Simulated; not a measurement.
## Ce (Fm-3m) at temperature and pressure

Aim: how pressure changes the thermal expansion of Ce.

Program: an electronic-structure code. Level of theory: DFT PBE, scalar-relativistic, plane waves, PAW. Results are calculated unless marked as measured.

**1. The structure**

The structure is cubic, space group Fm-3m (No. 225). Conventional cell: a = 5.161 Å, b = 5.161 Å, c = 5.161 Å, α = 90.00°, β = 90.00°, γ = 90.00°. Ce has 12 Ce at 3.65 Å nearest.

**2. Probe on a coarse mesh**

A cheap single point shows whether the cell is a metal or an insulator and how far it is from rest; that sets the k-mesh and the occupations of what follows.

input.yaml

```yaml
crystal:
  lattice:
    - [0.0, 2.5806, 2.5806]
    - [2.5806, 0.0, 2.5806]
    - [2.5806, 2.5806, 0.0]
  atoms:
    - { symbol: Ce, position: [0.0, 0.0, 0.0] }
kpoints:
  mp_grid: { grid: [6, 6, 6] }
hamiltonian:
  xc: pbe
scf:
  occupations: { method: gaussian, width: 0.1 }
output:
  forces: true
  stress: true
  eigenvalues: true
```

Launch:

```console
$ dft run input.yaml --threads 4 --pin off --max-ram 8192MiB --backend cpu --events-out ev --progress --plain --runs-dir out
```

Numbers of over 12 decimals in the logs are rounded to 6 here.

Output:

```text
band count auto-derived: 16 (N_el = 12.0; filled up to band 6; 10 by the electrons, moments and atoms)
Engine: dft, aarch64-unknown-linux-gnu
Pseudopotentials: kind: paw
Pseudopotential: Ce, paw, valence charge 12, recommended cutoff 420 eV (normal), Ce.paw
Functional definition: PBE
  parameter kappa = 0.804
  parameter beta = 0.066725
  exchange = pbe_x(kappa = kappa, mu = beta*pi^2/3)
  correlation = pbe_c(beta = beta)
Crystal: 1 atoms, lattice volume = 34.371 Å³
Basis set: ecut = 420 eV, 645 PW (Γ), exchange–correlation on 50×50×50 points (8 copies of the dense FFT grid, shifted against one another)
Bands: 16, of which v1, the nominal top of the filled ones, is band 6 counted from 1 (5 counted from 0)
Symmetry: 48 space group operations
Space group: Fm-3m (ITA 225), of the structure as read, at distance tolerance 3.3e-5 Å
k-points: 16 of 216
Non-local potential: Ce, projectors of the file, l = 0: 3, l = 1: 2, l = 2: 2, l = 3: 3
PAW form: soft (Blöchl's): semilocal exchange-correlation on the pseudo side does not see the compensation charge
PAW one-centre angular grid: Ce, 590 points (default); XC on 64 Gauss nodes
Initial density: superposition of atomic densities (neutral atoms: chi_scale 0, normalization atom), corrected by the library's trained network
Initial wavefunctions: pseudopotential atomic-orbital guess
Functional: x = pbe(κ = 0.804, μ = 0.219515), c = pbe(β = 0.066725)
SCF iter   1: F=—  HF=-6575.440497 eV  |F-HF|=—  |Δ(HF+E_count)|=         —  Δρ=9.64e-3  dr2=2.03e-2  ethr=1.77e-3  ⟨swp⟩=5.2  Hψ=1358  notcnv=0
preconditioner: auto → none  [metal: Δε(μ)=0.040 eV  Ē_g=12.111 eV  σ=0.100 eV  W_gap=0.22  n_scr=8 (ndim 8)  ℏωp=20.0 eV  f_vac=0.004  D(μ)=3.12/eV (n_scr^D=50)  sad-step TF]
SCF iter   2: F=—  HF=-6575.445791 eV  |F-HF|=—  |Δ(HF+E_count)|=   5.29e-3  Δρ=5.06e-3  dr2=5.27e-3  ethr=1.69e-4  ⟨swp⟩=1.0  Hψ=384  notcnv=0
SCF iter   3: F=—  HF=-6575.448444 eV  |F-HF|=—  |Δ(HF+E_count)|=   2.65e-3  Δρ=2.74e-4  dr2=1.52e-5  ethr=4.39e-5  ⟨swp⟩=2.1  Hψ=306  notcnv=0
SCF iter   4: F=—  HF=-6575.448438 eV  |F-HF|=—  |Δ(HF+E_count)|=   5.76e-6  Δρ=5.26e-5  dr2=3.10e-7  ethr=1.26e-7  ⟨swp⟩=2.2  Hψ=308  notcnv=0
iter 5 did not close the SCF: its close was put off for the readings that it lacked (scf_convergence_deferred on its scf_iter line)
SCF iter   5: F=-6575.448439 eV  HF=-6575.448439 eV  |F-HF|=8.00e-11  |Δ(HF+E_count)|=   4.68e-7  Δρ=2.69e-6  dr2=1.07e-9  ethr=2.58e-9  ⟨swp⟩=2.4  Hψ=334  notcnv=0
SCF iter   6: F=-6575.448439 eV  HF=-6575.448439 eV  |F-HF|=3.64e-12  |Δ(HF+E_count)|=   1.10e-9  Δρ=3.44e-7  dr2=1.85e-11  ethr=8.91e-12  ⟨swp⟩=5.9  Hψ=972  notcnv=0
SCF 1 converged in 6 iterations: F = -6575.448439 eV  dr2 = 1.85e-11
  greatest PAW one-centre occupation: 0.980 electrons in one spin orbital (limit 2), on the Ce atom at site 0 (counted from 0), in its partial waves of l = 0
SCF converged after 6 iterations
Free energy (F): -6575.448439 eV
Harris-Foulkes:  -6575.448439 eV  (|F-HF|=3.64e-12)
Internal energy: -6575.431629 eV  (E = F + TS)
E sigma→0 (E₀):  -6575.440034 eV
Entropy (-TS):   -0.016810 eV (-16.810 meV/atom)
Fermi energy:    12.157778 eV
--- Per-component energies (eV) ---
  E_band       = -29.747888
  E_kinetic    = 368.278459
  E_local      = -416.428500  (includes V_loc(G=0)·N_el)
  E_nonlocal   = -40.521302
  E_hartree    = 134.739261
  E_xc         = -221.712691
  E_vxc        = -245.830866  (∫ρ·V_xc dr)
  E_paw        = -5478.786319  (= ΣΔE_a)
  E_vpaw       = 35.275858  (= ΣTr[D̂ρ^β])
  E_aug_tail   = 0.000000  (compensation charges beyond the density's cutoff)
  E_ewald      = -921.000536
  E_smearing   = -0.016810  (= −TS)
  E_closure    = 0.000000  (closes the sum)
  Σ components = -6575.448439   (vs F -6575.448439, Δ=0.00e0)
--- Forces (eV/Å), atoms counted from 1 ---
  atom   1  Ce     0.00000000     0.00000000    -0.00000000
  max |Σ_I F_I| component: 8.22e-32 eV/Å
--- Stress (GPa, compression-positive) ---
       -6.418394       0.000000       0.000000
        0.000000      -6.418394      -0.000000
        0.000000       0.000000      -6.418394
  P = ⅓ Tr σ = -6.4184 GPa (-64.184 kbar)
--- Band table (eV; the first three rows and the last of 16) ---
  k-point 0: bands = [... 2 lower, -4.5218, -4.5218, 8.9307, 12.1108, 12.4411, 12.4411, 12.4411, 12.9211, ... 6 higher]
  k-point 1: bands = [... 2 lower, -4.5684, -4.5684, 9.7072, 12.0113, 12.3846, 12.4779, 12.4779, 12.7311, ... 6 higher]
  k-point 2: bands = [... 2 lower, -4.6593, -4.6593, 10.5207, 12.2322, 12.4130, 12.5260, 12.5260, 12.6607, ... 6 higher]
  k-point 15: bands = [... 2 lower, -5.2485, -5.0528, 10.9872, 11.6588, 12.4555, 12.4672, 12.5853, 12.6145, ... 6 higher]
```

Elapsed: 0.27 s, on 4 threads of Arm Neoverse V2, shared host; peak memory 0.28 GiB.

Reading the cycles: dr2 is the Hartree energy of the density residual (eV), the measure of convergence; HF is the Harris–Foulkes estimate of the energy, which meets the free energy F at convergence.

This run has no spin polarisation, although Ce can carry a moment.

This step gave:

```yaml
pressure: -6.418 GPa
volume_per_atom: 34.37 Å³
gap_on_the_k_mesh: 0 eV
```

The start is under -6.4 GPa at this level and looks like a metal on this mesh.

**3. Relaxation**

The vibrations must be taken about the equilibrium of this functional, not about the starting cell, so the structure is relaxed.

input.yaml, the sections that differ from step 2:

```yaml
kpoints:
  mp_grid: { grid: [14, 14, 14] }
output:
  forces: true
  stress: true
  eigenvalues: true
  write_density: true
  write_potential: true
  elf: true
  volumetric_format: npy
relax:
  adjacent_minimum: "off"
  f_tol: 0.005
  max_steps: 80
  cell: { stress_tol: 0.05 }
# crystal, hamiltonian, scf: as in step 2
```

Output:

```text
[...]
Crystal: 1 atoms, lattice volume = 34.371 Å³
Basis set: ecut = 420 eV, 645 PW (Γ), exchange–correlation on 50×50×50 points (8 copies of the dense FFT grid, shifted against one another)
Bands: 16, of which v1, the nominal top of the filled ones, is band 6 counted from 1 (5 counted from 0)
Symmetry: 48 space group operations
[...]
k-points: 104 of 2744
[...]
SCF iter   1: F=—  HF=-6575.406971 eV  |F-HF|=—  |Δ(HF+E_count)|=         —  Δρ=9.27e-3  dr2=1.73e-2  ethr=1.77e-3  ⟨swp⟩=5.5  Hψ=8919  notcnv=0
[...]
SCF iter   6: F=-6575.416035 eV  HF=-6575.416035 eV  |F-HF|=8.03e-10  |Δ(HF+E_count)|=  1.17e-10  Δρ=1.70e-6  dr2=9.25e-10  ethr=6.48e-11  ⟨swp⟩=9.8  Hψ=8372  notcnv=0
SCF 1 converged in 6 iterations: F = -6575.416035 eV  dr2 = 9.25e-10
[...]
relax step   1: F+E_penalty+E_count = -6575.41603521 eV  Δ(F+E_penalty+E_count) = +0.000e0 eV  max|allowed force component| = 0.000e0 eV/Å  Δτ_max = 0.0000 Å  P = -6.072 GPa  Ω = 34.371 Å³  (6 SCF iters, dr2 threshold 1.00e-7 eV, accepted)
Crystal: 1 atoms, lattice volume = 29.647 Å³
Basis set: ecut = 420 eV, 561 PW (Γ), exchange–correlation on 50×50×50 points (8 copies of the dense FFT grid, shifted against one another)
[...]
SCF iter   1: F=—  HF=-6575.627389 eV  |F-HF|=—  |Δ(HF+E_count)|=         —  Δρ=4.17e-2  dr2=5.18e-1  ethr=3.10e-3  ⟨swp⟩=4.4  Hψ=8547  notcnv=0
[...]
SCF iter   7: F=-6575.560416 eV  HF=-6575.560416 eV  |F-HF|=1.88e-8  |Δ(HF+E_count)|=   3.23e-7  Δρ=8.45e-6  dr2=2.07e-8  ethr=8.33e-10  ⟨swp⟩=11.9  Hψ=10585  notcnv=0
SCF 2 converged in 7 iterations: F = -6575.560416 eV  dr2 = 2.07e-8
relax step   2: F+E_penalty+E_count = -6575.56041556 eV  Δ(F+E_penalty+E_count) = -1.444e-1 eV  max|allowed force component| = 0.000e0 eV/Å  Δτ_max = 0.0000 Å  P = -3.372 GPa  Ω = 29.647 Å³  energy of the carried Pulay correction = +1.644e-4 eV  (7 SCF iters, dr2 threshold 1.00e-7 eV, accepted)
Crystal: 1 atoms, lattice volume = 25.324 Å³
Basis set: ecut = 420 eV, 531 PW (Γ), exchange–correlation on 50×50×50 points (8 copies of the dense FFT grid, shifted against one another)
SCF iter   1: F=—  HF=-6575.653166 eV  |F-HF|=—  |Δ(HF+E_count)|=         —  Δρ=3.94e-2  dr2=4.02e-1  ethr=3.10e-3  ⟨swp⟩=4.5  Hψ=8647  notcnv=0
[...]
SCF iter   7: F=-6575.590802 eV  HF=-6575.590802 eV  |F-HF|=1.39e-10  |Δ(HF+E_count)|=   6.66e-9  Δρ=1.73e-6  dr2=1.05e-10  ethr=8.33e-10  ⟨swp⟩=12.3  Hψ=10220  notcnv=0
SCF 3 converged in 7 iterations: F = -6575.590802 eV  dr2 = 1.05e-10
relax step   3: F+E_penalty+E_count = -6575.59080158 eV  Δ(F+E_penalty+E_count) = -3.039e-2 eV  max|allowed force component| = 0.000e0 eV/Å  Δτ_max = 0.0000 Å  P = +1.812 GPa  Ω = 25.324 Å³  energy of the carried Pulay correction = +3.378e-4 eV  (7 SCF iters, dr2 threshold 1.00e-7 eV, accepted)
[...]
relax step   4: F+E_penalty+E_count = -6575.59677395 eV  Δ(F+E_penalty+E_count) = -5.972e-3 eV  max|allowed force component| = 0.000e0 eV/Å  Δτ_max = 0.0000 Å  P = -0.290 GPa  Ω = 26.684 Å³  energy of the carried Pulay correction = +2.806e-4 eV  (6 SCF iters, dr2 threshold 1.00e-7 eV, accepted)
[...]
relax step   5: F+E_penalty+E_count = -6575.59697465 eV  Δ(F+E_penalty+E_count) = -2.007e-4 eV  max|allowed force component| = 0.000e0 eV/Å  Δτ_max = 0.0000 Å  P = -0.022 GPa  Ω = 26.487 Å³  energy of the carried Pulay correction = +2.887e-4 eV  (6 SCF iters, accepted)
Basis set: ecut = 420 eV, 531 PW (Γ), exchange–correlation on 48×48×48 points (8 copies of the dense FFT grid, shifted against one another)
[...]
SCF iter   6: F=-6575.596762 eV  HF=-6575.596762 eV  |F-HF|=3.64e-12  |Δ(HF+E_count)|=  9.09e-13  Δρ=2.83e-8  dr2=1.88e-13  ethr=1.00e-12  ⟨swp⟩=4.4  Hψ=5734  notcnv=0
SCF 6 converged in 6 iterations: F = -6575.596762 eV  dr2 = 1.88e-13
relax step   6: F+E_penalty+E_count = -6575.59676169 eV  Δ(F+E_penalty+E_count) = +2.130e-4 eV  max|allowed force component| = 0.000e0 eV/Å  Δτ_max = 0.0000 Å  P = -0.025 GPa  Ω = 26.487 Å³  stress off target by 2.52e-2 GPa  SCF on the basis re-selected at this cell (its energy is not comparable with the rows above)  (6 SCF iters)
basis re-selected at this cell: Δ(F+E_penalty+E_count) = +2.130e-4 eV, ΔP = -0.003 GPa vs the last step (what re-selecting the basis moved, of the pressure what is left beyond the Pulay correction that the steps carried, after the strain that the cell walked since its last selection, with what the two solves' SCF thresholds leave and, on support functions, any second-order correction that the steps lacked; it is no measure of the basis error at this ecutwfc). The dense FFT grid was sized anew with the basis: this SCF ran on 24×24×24 points, the steps before it on 25×25×25, so part of this shift can come from that change (see relax.cell in the input reference). [rest of the remark cut]
SCF converged after 6 iterations
Free energy (F): -6575.596762 eV
[...]
Internal energy: -6575.583046 eV  (E = F + TS)
E sigma→0 (E₀):  -6575.589904 eV
Entropy (-TS):   -0.013715 eV (-13.715 meV/atom)
Fermi energy:    16.367268 eV
[...]
--- Stress (GPa, compression-positive) ---
       -0.025212      -0.000000      -0.000000
       -0.000000      -0.025212      -0.000000
       -0.000000      -0.000000      -0.025212
  P = ⅓ Tr σ = -0.0252 GPa (-0.252 kbar)
--- Band table (eV; the first three rows and the last of 104) ---
  k-point 0: bands = [... 2 lower, 0.4334, 0.4334, 13.4895, 16.1609, 16.7527, 16.7527, 16.7527, 17.5115, ... 6 higher]
  k-point 1: bands = [... 2 lower, 0.4146, 0.4146, 13.7201, 16.0977, 16.7324, 16.7611, 16.7611, 17.3760, ... 6 higher]
  k-point 2: bands = [... 2 lower, 0.3624, 0.3624, 14.2777, 15.9993, 16.6742, 16.7869, 16.7869, 17.1924, ... 6 higher]
  k-point 103: bands = [... 2 lower, -1.2940, -0.6898, 15.0501, 16.0699, 16.6321, 16.6404, 17.0442, 17.0616, ... 6 higher]
--- Relaxed structure (5 steps of the walk, 5 accepted, 1 SCFs on fresh bases) ---
  F+E_penalty+E_count = -6575.59676169 eV   max|allowed force component| = 0.000e0 eV/Å   (the final SCF, on the basis selected at the relaxed cell)
  cell:  # Å, volume = 26.4874 Å³
    - [0, 2.365935, 2.365935]
    - [2.365935, 0.0, 2.365935]
    - [2.365935, 2.365935, 0]
  atoms:
    - { symbol: Ce, position: [0.0, 0.0, 0.0] }
```

Run time: 4 s. Hardware: 4 threads; peak memory 0.37 GiB; 14 s of CPU time.

Relaxation path:

| step | energy less that of the first step (eV) | largest force component (eV/Å) | pressure (GPa) | volume (Å³) |
| --- | --- | --- | --- | --- |
| 1 | 0.0000 | 0.0000 | -6.07 | 34.37 |
| 2 | -0.1444 | 0.0000 | -3.37 | 29.65 |
| 3 | -0.1748 | 0.0000 | 1.81 | 25.32 |
| 4 | -0.1807 | 0.0000 | -0.29 | 26.68 |
| 5 | -0.1809 | 0.0000 | -0.02 | 26.49 |
| 6* | -0.1807 | 0.0000 | -0.03 | 26.49 |

Relaxation steps marked * repeat the geometry before them on a plane-wave basis chosen anew for their cell, so energy and pressure can jump there.

| conventional cell, symmetrised | before | after | change |
| --- | --- | --- | --- |
| a (Å) | 5.161 | 4.732 | -8.3 % |
| b (Å) | 5.161 | 4.732 | -8.3 % |
| c (Å) | 5.161 | 4.732 | -8.3 % |
| volume (Å³/atom) | 34.37 | 26.49 | -22.9 % |

Final coordinates:

```cif
data_structure
_symmetry_space_group_name_H-M 'P 1'
_symmetry_Int_Tables_number 1
_cell_length_a 3.3459
_cell_length_b 3.3459
_cell_length_c 3.3459
_cell_angle_alpha 60.000
_cell_angle_beta 60.000
_cell_angle_gamma 60.000
_cell_volume 26.49
loop_
_atom_site_label
_atom_site_type_symbol
_atom_site_fract_x
_atom_site_fract_y
_atom_site_fract_z
_atom_site_occupancy
Ce1 Ce 0.00000 0.00000 0.00000 1
```

Numbers from this step:

```
pressure        : -0.02521 GPa
volume per atom : 26.49 Å³
```

Electrostatic potential energy in the ac plane of the conventional cell at fractional y = 0.000, with atoms of Ce within 0.2 Å of it. With pseudopotentials it is smooth inside the atoms' cores, unlike the true potential.

Ten even steps from '_' (-50 eV) to '@' (19 eV), each cell a mean:
```
__..==##@@@@@@@@@@@@%%**::__
::--**%%@@@@@@@@@@@@@@##==::
++**%%@@@@@@@@@@@@@@@@%%##**
%%%%@@@@@@%%####%%%%@@@@@@%%
@@@@@@@@%%**====++##%%@@@@@@
@@@@@@%%**--..__::++%%@@@@@@
@@@@@@%%++::______==##@@@@@@
@@@@@@%%**::____..==##@@@@@@
@@@@@@@@##==::::--**%%@@@@@@
@@@@@@@@%%##**++**%%@@@@@@@@
##%%%%@@@@@@%%%%%%@@@@@@%%##
==++##%%@@@@@@@@@@@@@@%%**==
__::++%%@@@@@@@@@@@@%%**--..
____==##@@@@@@@@@@@@%%++::__
```
Columns run along a (4.7 Å; values clipped at the 3rd and 97th percentile), rows up along c (4.7 Å), edges of the conventional cell, whose origin can differ from the input's. Atoms in or near the plane, at fractional coordinates: Ce at (0.00, 0.00), Ce at (0.50, 0.50).

Valence density in the ac plane of the conventional cell at fractional y = 0.000, with atoms of Ce within 0.2 Å of it. It is the smooth field of the valence electrons, not physical close to the nuclei.

Ten even steps from '_' (-2.9 e/Å³) to '@' (2.3 e/Å³), each cell a mean:
```
==@@%%**++++++++++++**##@@**
@@@@##**++++++++++++++**%%@@
####**++++++++++++++++****##
****++++++**********++++++**
++++++++**##%%@@%%****++++++
++++++**##@@@@%%@@%%**++++++
++++++**##@@==__%%@@**++++++
++++++**##@@**==@@%%**++++++
++++++++**%%@@@@@@##**++++++
++++++++****######**++++++++
******++++++******++++++****
@@%%****++++++++++++++**##%%
%%@@%%**++++++++++++**##@@@@
__%%@@**++++++++++++**##@@==
```
Columns run along a (4.7 Å), rows up along c (4.7 Å), edges of the conventional cell, whose origin can differ from the input's. Atoms in or near the plane, at fractional coordinates: Ce at (0.00, 0.00), Ce at (0.50, 0.50).

ELF in the ac plane of the conventional cell at fractional y = 0.000, with atoms of Ce within 0.2 Å of it. It is the smooth field of the valence electrons, not physical close to the nuclei.

Ten even steps from '0' (0.10) to '9' (0.85), each cell a mean:
```
28951356412895
99721233211599
87300111100158
32000255410012
21003799951011
43127987994124
64238920795136
64128952895135
32115999972123
11001588730011
54100123200025
99510112100379
79941244312798
07951366423892
```
Columns run along a (4.7 Å), rows up along c (4.7 Å), edges of the conventional cell, whose origin can differ from the input's. Atoms in or near the plane, at fractional coordinates: Ce at (0.00, 0.00), Ce at (0.50, 0.50).

The relaxation ends with a pressure of -0.03 GPa.

(Part 1 of 4 ends here.)

[Logs are printed without paths, hosts, clocks, repeated set-up lines and the standing remarks that a program may print on its own settings, such as how far it seeks lower states.]

[Hosts, paths, dates, database ids (printed as entryN), source tags and the programs' standing remarks are cut or masked in the printed files.]

[A step with changed settings may run another functional than the one named; its input shows which.]

[Pressures of single members of a volume series are the stress at the run's cutoff; with an incomplete basis they can lie off −dE/dV of the same runs, and they are not shown converged.]
